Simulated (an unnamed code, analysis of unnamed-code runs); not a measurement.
# A hop of Rb in RbMgF3 (Pm-3m), charge −1, part 2 of 4

How high is the barrier when Rb changes place in RbMgF3 (Pm-3m)? The case: V_Rb hop (4.1 Å), charge −1, in a cell of 40 host atoms with 1 Rb taken out.

unnamed code; plane-wave PAW DFT, r2SCAN; nudged elastic band between two relaxed defect structures at fixed charge in a uniform background.

So far: The starting structure; Relaxation of the start point, charge −1.

## 3. Relaxation of the end point, charge −1

Level of this step: plane-wave PAW DFT, r2SCAN; relaxation of all atoms of a defect supercell at fixed charge in a uniform background (unnamed code).

The end point is relaxed in the same cell and settings, so that the two energies compare.

qm1.end/input.yaml reads:

```yaml
crystal:
  lattice:
    - [8.12006156, 0.0, 0.0]
    - [0.0, 8.12006156, 0.0]
    - [0.0, 0.0, 8.12006156]
  atoms:
    - { symbol: Rb, position: [0.0, 0.0, 0.0] }
    - { symbol: Mg, position: [0.25, 0.25, 0.25] }
[... 9 atom lines left out ...]
    - { symbol: Mg, position: [0.25, 0.75, 0.25] }
[... 4 atom lines left out ...]
    - { symbol: Mg, position: [0.25, 0.75, 0.75] }
[... 1 atom line left out ...]
    - { symbol: F, position: [0.25, 0.5, 0.75] }
    - { symbol: F, position: [0.25, 0.75, 0.5] }
[... 3 atom lines left out ...]
    - { symbol: F, position: [0.75, 0.0, 0.25] }
[... 1 atom line left out ...]
    - { symbol: Rb, position: [0.5, -0.5, 0.5] }
[... 5 atom lines left out ...]
    - { symbol: Mg, position: [0.75, 0.75, 0.25] }
    - { symbol: F, position: [0.5, 0.75, 0.25] }
[... 2 atom lines left out ...]
    - { symbol: Mg, position: [0.75, 0.75, 0.75] }
    - { symbol: F, position: [0.5, 0.75, 0.75] }
    - { symbol: F, position: [0.75, 0.5, 0.75] }
    - { symbol: F, position: [0.75, 0.75, 0.5] }
total_charge: -1
basis:
  ecutwfc: 500
  xc_grid: 2
hamiltonian:
  xc: r2scan
kpoints:
  mp_grid: { grid: [1, 1, 1] }
scf:
  occupations: { method: fixed }
  max_iter: 100
output:
  forces: true
relax:
  f_tol: 0.015
  max_steps: 70
  random_displacement: { amplitude: 0.03, seed: 2469 }
```

Launch:

```
> dft run input.yaml --threads 4 --pin off --max-ram 7536MiB --backend cpu --events-out ev --progress --plain --runs-dir out
```

Numbers of over 12 decimals in the logs are rounded to 6 here.

What it wrote:

```text
[...]
Crystal: 39 atoms, lattice volume = 535.400 Å³
Basis set: ecut = 500 eV, 13613 PW (Γ), exchange–correlation on 120×120×120 points (8 copies of the dense FFT grid, shifted against one another)
Bands: 195, of which v1, the nominal top of the filled ones, is band 156 counted from 1 (155 counted from 0)
Symmetry: 1 space group operations
k-points: 1
[...]
SCF iter   1: F=—  HF=-57852.692928 eV  |F-HF|=—  |Δ(HF+E_count)|=         —  Δρ=5.87e-3  dr2=1.32e-1  dr2_τ=7.07e-1  ethr=1.77e-3  ⟨swp⟩=6.0  Hψ=589  notcnv=0  defer=34
[...]
SCF iter   7: F=-57853.543255 eV  HF=-57853.543254 eV  |F-HF|=4.98e-7  |Δ(HF+E_count)|=   2.01e-5  Δρ=3.53e-5  dr2=3.94e-6  dr2_τ=3.82e-7  ethr=1.80e-9  ⟨swp⟩=5.0  Hψ=636  notcnv=0
SCF 1 converged in 7 iterations: F = -57853.543255 eV  dr2 = 3.94e-6
[...]
- { symbol: Mg, position: [0.253496, 0.753314, 0.253547] }
    - { symbol: F, position: [-0.000147, 0.749600, 0.249840] }
    - { symbol: F, position: [0.249793, 0.499669, 0.249844] }
[...]
- { symbol: Rb, position: [-0.000151, 0.499662, 0.499917] }
    - { symbol: Mg, position: [0.253500, 0.753316, 0.746263] }
[...]
- { symbol: Rb, position: [0.499864, -0.000321, -0.000103] }
    - { symbol: Mg, position: [0.746213, 0.246028, 0.253560] }
[...]
- { symbol: Rb, position: [0.499861, -0.500321, 0.499910] }
    - { symbol: Mg, position: [0.746207, 0.246021, 0.746264] }
[...]
- { symbol: Rb, position: [0.499862, 0.499664, -0.000101] }
    - { symbol: Mg, position: [0.746214, 0.753313, 0.253547] }
[...]
- { symbol: F, position: [0.749925, 0.749599, -9.864564788793651e-5] }
    - { symbol: Mg, position: [0.746216, 0.753313, 0.746268] }
    - { symbol: F, position: [0.499856, 0.745733, 0.753847] }
    - { symbol: F, position: [0.749927, 0.499667, 0.749979] }
    - { symbol: F, position: [0.753807, 0.745711, 0.499907] }
[key lines of the parts left out:]
SCF converged after 6 iterations
Free energy (F): -57853.989588 eV
Fermi energy:    2.045794 eV
```

Elapsed: 17 s, on 4 threads of Arm Neoverse V1, shared host; peak memory 0.77 GiB.

Relaxation path:

```csv
step,energy less that of the first step (eV),largest force component (eV/Å)
1,0.0000,0.7854
2,-0.2277,0.4684
3,-0.4453,0.0355
4,-0.4463,0.0014
```

The atoms that moved most (Å, from the sites as typed, ahead of the random displacement, the mean shift of all atoms taken out):

```csv
atom,dx,dy,dz,length
Mg7,0.030,-0.030,-0.030,0.051
Mg17,0.030,0.030,-0.030,0.051
Mg27,-0.030,-0.030,-0.030,0.051
Mg22,-0.030,-0.030,0.030,0.051
Mg2,0.030,-0.030,0.030,0.051
Mg32,-0.030,0.030,0.030,0.051
Mg36,-0.030,0.030,-0.030,0.051
Mg12,0.030,0.030,0.030,0.051
```

Neighbours of Rb26 at the end:

```csv
atom,distance (Å)
F39,2.871
F33,2.871
F37,2.871
F23,2.871
F20,2.871
F30,2.871
F28,2.871
F10,2.871
F14,2.872
F38,2.872
F19,2.872
F34,2.872
```

Read from the output:

```
free energy                                                                                       : -57853.9896 eV
largest move from the ideal geometry of this structure, a common shift of the far atoms taken out : 0.05136 Å
```

The relaxation gained 0.446 eV and ended with a largest force component of 0.0018 eV/Å. The end lies within 1 meV of the start.

(Continued in part 3 of 4.)

[Logs are printed without paths, hosts, clocks, repeated set-up lines and the standing remarks that a program may print on its own settings, such as how far it seeks lower states.]

[Hosts, paths, dates, database ids (printed as entryN), source tags and the programs' standing remarks are cut or masked in the printed files.]
